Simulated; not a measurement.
# One crystal, many levels of theory: ZnHOF (Pnma), part 2 of 2

Wanted: a ladder of band gaps for ZnHOF (Pnma), from density functionals to G0W0.

Density functionals, hybrids and G0W0, plane waves, PAW. Known limits of the many-body steps: finite bands, screening cutoff and k mesh; no spin-orbit coupling in G0W0; d shells not analysed.

So far. Step 8 (G0W0@PBE, 2×4×4 mesh, 690 empty bands, screening to 160 …): Over 10 of 18 irreducible mesh points the G0W0 gap is 5.310 eV, direct, at k = Γ. The PBE gap of this run on the mesh is 2.726 eV. The two states that bound the G0W0 gap lie that far apart at the start, so the correction of the gap is 5.310 − 2.726 = +2.584 eV. Step 9 (G0W0@HSE06, 2×4×4 mesh, 320 empty bands, screening to …): Over 9 of 18 irreducible mesh points the G0W0 gap is 6.196 eV, direct, at k = Γ.

In doubt: masses and optical values from hybrid runs of this build are listed as unsure (step 9), which bears on the screening that GW takes from such a start.

## Step 10: G0W0@LDA, 2×4×4 mesh, 320 empty bands, screening to 96 eV, PAW set soft_1 files

This step: G0W0 on LDA, plane waves, PAW; PAW set soft_1.

File input.yaml:

```yaml
crystal:
  lattice:
    - [10.228, 0.0, 0.0]
    - [0.0, 3.1125, 0.0]
    - [0.0, 0.0, 4.7165]
  atoms:
    - { symbol: Zn, position: [0.1282184739, 0.75, 0.524912331] }
    - { symbol: Zn, position: [0.3717815261, 0.25, 0.024912331] }
    - { symbol: Zn, position: [0.6282184739, 0.75, 0.975087669] }
    - { symbol: Zn, position: [0.8717815261, 0.25, 0.475087669] }
    - { symbol: H, position: [0.9141167078, 0.75, 0.9037693427] }
    - { symbol: H, position: [0.5858832922, 0.25, 0.4037693427] }
    - { symbol: H, position: [0.4141167078, 0.75, 0.5962306573] }
    - { symbol: H, position: [0.0858832922, 0.25, 0.0962306573] }
    - { symbol: O, position: [0.4418459365, 0.75, 0.795157278] }
    - { symbol: O, position: [0.0581540635, 0.25, 0.295157278] }
    - { symbol: O, position: [0.9418459365, 0.75, 0.704842722] }
    - { symbol: O, position: [0.5581540635, 0.25, 0.204842722] }
    - { symbol: F, position: [0.1935687898, 0.25, 0.8019459431] }
    - { symbol: F, position: [0.3064312102, 0.75, 0.3019459431] }
    - { symbol: F, position: [0.6935687898, 0.25, 0.6980540569] }
    - { symbol: F, position: [0.8064312102, 0.75, 0.1980540569] }
kpoints:
  mp_grid: { grid: [2, 4, 4] }
hamiltonian:
  xc: lda
  pseudopotentials: { kind: paw, paw: { folder: soft_1 }, xc_functional: pbe }
scf:
  occupations: { method: fixed }
gw:
  n_empty_bands: 320
  ecut_chi: 96
  qp_bands: [v4, c4]
  qp_kpoints: band_edges
  screening: { model: contour_deformation }
```

Launch:

```sh
dft run input.yaml --threads 2 --pin off --max-ram 92160MiB --backend cuda --events-out ev --progress --plain --runs-dir out --devices 1 --max-vram 13GiB
```

The job ended after 13 s (1 × NVIDIA H100 80GB HBM3 (shared by 6 runs) with 2 threads of AMD EPYC 7R13 (Zen 3), shared host; peak memory 1.8 GiB; 21 s of CPU time).

This step gave:

```
bands summed                                    : 372
RPA ε∞ on this mesh (eigenvalues)               : 2.814, 3.020, 3.088
plane waves in the screening matrix             : 335
G0W0 gap over the corrected points              : 5.178 eV
k of the valence top                            : 0, 0, 0
k of the conduction bottom                      : 0, 0, 0
starting gap on the mesh                        : 2.506 eV
Z at the valence top                            : 0.7791
Z at the conduction bottom                      : 0.8458
least direct G0W0 gap over the corrected points : 5.178 eV
```

Over 10 of 18 irreducible mesh points the G0W0 gap is 5.178 eV, direct, at k = Γ. The LDA gap of this run on the mesh is 2.506 eV. The two states that bound the G0W0 gap lie that far apart at the start, so the correction of the gap is 5.178 − 2.506 = +2.672 eV. G0W0@LDA against G0W0@HSE06 with 372 bands: 5.178 − 6.196 = −1.018 eV, with the same mesh, files and cutoffs, and both edges at the same k points.

## Step 11: The ladder

Each gap is the least one over the points named; times are wall times on shared hosts, not benchmarks. A G0W0 time includes the run's own self-consistent start. Runs with listed points see these and the mesh alone, so an edge that moves elsewhere is missed. Rows marked * are further runs, not shown as steps, whose inputs differ from the G0W0 step on the same start in the columns given; solver thresholds can differ too.

| level | mesh | files, cutoff | bands summed, screening | points | gap (eV) | valence top | conduction bottom | least direct gap (eV) | time |
| --- | --- | --- | --- | --- | --- | --- | --- | --- | --- |
| LDA | 2×8×6 | soft_1 PAW, 420 eV | - | mesh and listed points | 2.509 | Γ | Γ | 2.509 | 3 s |
| PBEsol | 2×8×6 | soft_1 PAW, 420 eV | - | mesh and listed points | 2.587 | Γ | Γ | 2.587 | 4 s |
| PBE | 2×8×6 | soft_1 PAW, 420 eV | - | mesh and path | 2.728 | Γ | Γ | 2.728 | 20 s |
| HSE06 | 2×6×4 | soft_1 PAW, 420 eV | - | mesh and listed points | 4.727 | Γ | Γ | 4.727 | 70 s |
| PBE0 | 2×6×4 | soft_1 PAW, 420 eV | - | mesh and listed points | 5.463 | Γ | Γ | 5.463 | 45 s |
| DDH-PBE0 | 2×6×4 | soft_1 PAW, 420 eV | - | mesh and listed points | 6.504 | Γ | Γ | 6.504 | 58 s |
| G0W0@PBE* | 2×4×4 | soft_1 PAW, 420 eV | 165, 48 eV | 10 of 18 irreducible mesh points | 5.574 | Γ | Γ | 5.574 | 12 s |
| G0W0@PBE* | 2×4×4 | soft_1 PAW, 420 eV | 372, 96 eV | 10 of 18 irreducible mesh points | 5.238 | Γ | Γ | 5.238 | 19 s |
| G0W0@PBE | 2×4×4 | soft_1 PAW, 420 eV | 742, 160 eV | 10 of 18 irreducible mesh points | 5.310 | Γ | Γ | 5.310 | 48 s |
| G0W0@PBE* | 2×4×2 | soft_1 PAW, 420 eV | 372, 96 eV | 8 of 12 irreducible mesh points | 5.233 | Γ | Γ | 5.233 | 15 s |
| G0W0@HSE06 | 2×4×4 | soft_1 PAW, 420 eV | 372, 96 eV | 9 of 18 irreducible mesh points | 6.196 | Γ | Γ | 6.196 | 75 s |
| G0W0@LDA | 2×4×4 | soft_1 PAW, 420 eV | 372, 96 eV | 10 of 18 irreducible mesh points | 5.178 | Γ | Γ | 5.178 | 13 s |

## Step 12: What came out

| Quantity | Value |
| --- | --- |
| LDA, over mesh and listed points | 2.509 eV |
| PBEsol, over mesh and listed points | 2.587 eV |
| PBE, over mesh and path | 2.728 eV |
| HSE06, over mesh and listed points | 4.727 eV |
| PBE0, over mesh and listed points | 5.463 eV |
| DDH-PBE0, over mesh and listed points | 6.504 eV |
| G0W0@PBE (742 bands, 2×4×4), over 10 of 18 irreducible mesh points | 5.310 eV |
| G0W0@HSE06, over 9 of 18 irreducible mesh points | 6.196 eV |
| G0W0@LDA, over 10 of 18 irreducible mesh points | 5.178 eV |
| known limits | finite bands, screening cutoff and k mesh; no spin-orbit coupling in G0W0; d shells not analysed |

What this shows: The rows run from 2.509 eV (LDA) to 6.504 eV (DDH-PBE0). They differ in mesh, bands and screening cutoff of G0W0 and the points over which the gap was sought as well as in level, so only pairs that share these are like for like. PBEsol against LDA: 2.587 − 2.509 = +0.078 eV, with the same mesh, files and cutoff, and both edges at the same k points. PBE against PBEsol: 2.728 − 2.587 = +0.141 eV, with the same mesh, files and cutoff, and both edges at the same k points. PBE0 against HSE06: 5.463 − 4.727 = +0.736 eV, with the same mesh, files and cutoff, and both edges at the same k points. DDH-PBE0 against PBE0: 6.504 − 5.463 = +1.041 eV, with the same mesh, files and cutoff, and both edges at the same k points. G0W0@HSE06 against G0W0@PBE with 372 bands: 6.196 − 5.238 = +0.958 eV, with the same mesh, files and cutoffs, and both edges at the same k points. G0W0@LDA against G0W0@HSE06 with 372 bands: 5.178 − 6.196 = −1.018 eV, with the same mesh, files and cutoffs, and both edges at the same k points. The dielectric-dependent hybrid took 0.343 of exact exchange, against 0.25 in PBE0. G0W0@PBE (742 bands, 2×4×4) moves the gap of its own start on the mesh by 5.310 − 2.726 = +2.584 eV, between the same two levels. Both edges that PBE shows over mesh and path lie at k points where levels were corrected. Levels at other points were not corrected, so a lower G0W0 gap elsewhere in the zone is not ruled out. G0W0@HSE06 moves the gap of its own start on the mesh by 6.196 − 4.729 = +1.467 eV, between the same two levels. Both edges that HSE06 shows over mesh and listed points lie at k points where levels were corrected. Levels at other points were not corrected, so a lower G0W0 gap elsewhere in the zone is not ruled out. G0W0@LDA moves the gap of its own start on the mesh by 5.178 − 2.506 = +2.672 eV, between the same two levels. Both edges that LDA shows over mesh and listed points lie at k points where levels were corrected. Levels at other points were not corrected, so a lower G0W0 gap elsewhere in the zone is not ruled out. For G0W0@PBE: from 165 bands and 48 eV to 742 bands and 160 eV the gap moves by 5.310 − 5.574 = −0.264 eV (rung by rung 5.574, 5.238, 5.310 eV); bands and screening cutoff rise together, so their parts are not told apart. The gap turns back along the series (5.574, 5.238, 5.310 eV), so no line is drawn and the limit is not known. The other G0W0 rows are shown at one basis each (372 bands), so their distance from the limit is not known here. With the 2×4×2 mesh in place of the 2×4×4 mesh and all else as in the G0W0@PBE row with 372 bands, the gap differs by 5.233 − 5.238 = −0.005 eV, and that of the start by 2.727 − 2.726 = +0.001 eV. The G0W0 runs are scalar-relativistic. One-shot GW is known to converge slowly in bands for compounds with shallow d shells. The cell holds Zn; the filling of the d shell and its place against the gap were not analysed here. G0W0@PBE runs of this series with other atomic data on the same mesh, not shown as steps, give 5.204 eV (hard PAW, 1050 eV, 388 bands, screening to 96 eV; the table's row with the same empty bands and screening cutoff has 5.238 eV); where bands and cutoffs differ too, the part of the files is not isolated.

[Paths, hosts, dates, memory and timing lines, banners, echoed tables and standing remarks are left out of the program output.]

[Logs are printed without paths, hosts, clocks, repeated set-up lines and the standing remarks that a program may print on its own settings, such as how far it seeks lower states.]

[Runs of the session that timed out or met a known fault of the program may be left out.]

[Cells called generated may have been cut or substituted from an entry of the Crystallography Open Database or the Materials Project.]

[Hosts, paths, dates, database ids (printed as entryN), source tags and the programs' standing remarks are cut or masked in the printed files.]

[Where an RPA ε∞ is given, it is that of the G0W0 mesh and is not shown converged in it. Names of k-points follow the symmetry that the program found, which can be lower than the space group named. Band edges on a path are those of the sampled points; other points can move an edge, and change direct to indirect where valleys lie close.]

[Hybrid gaps are those of their k-mesh and are not shown converged in it.]
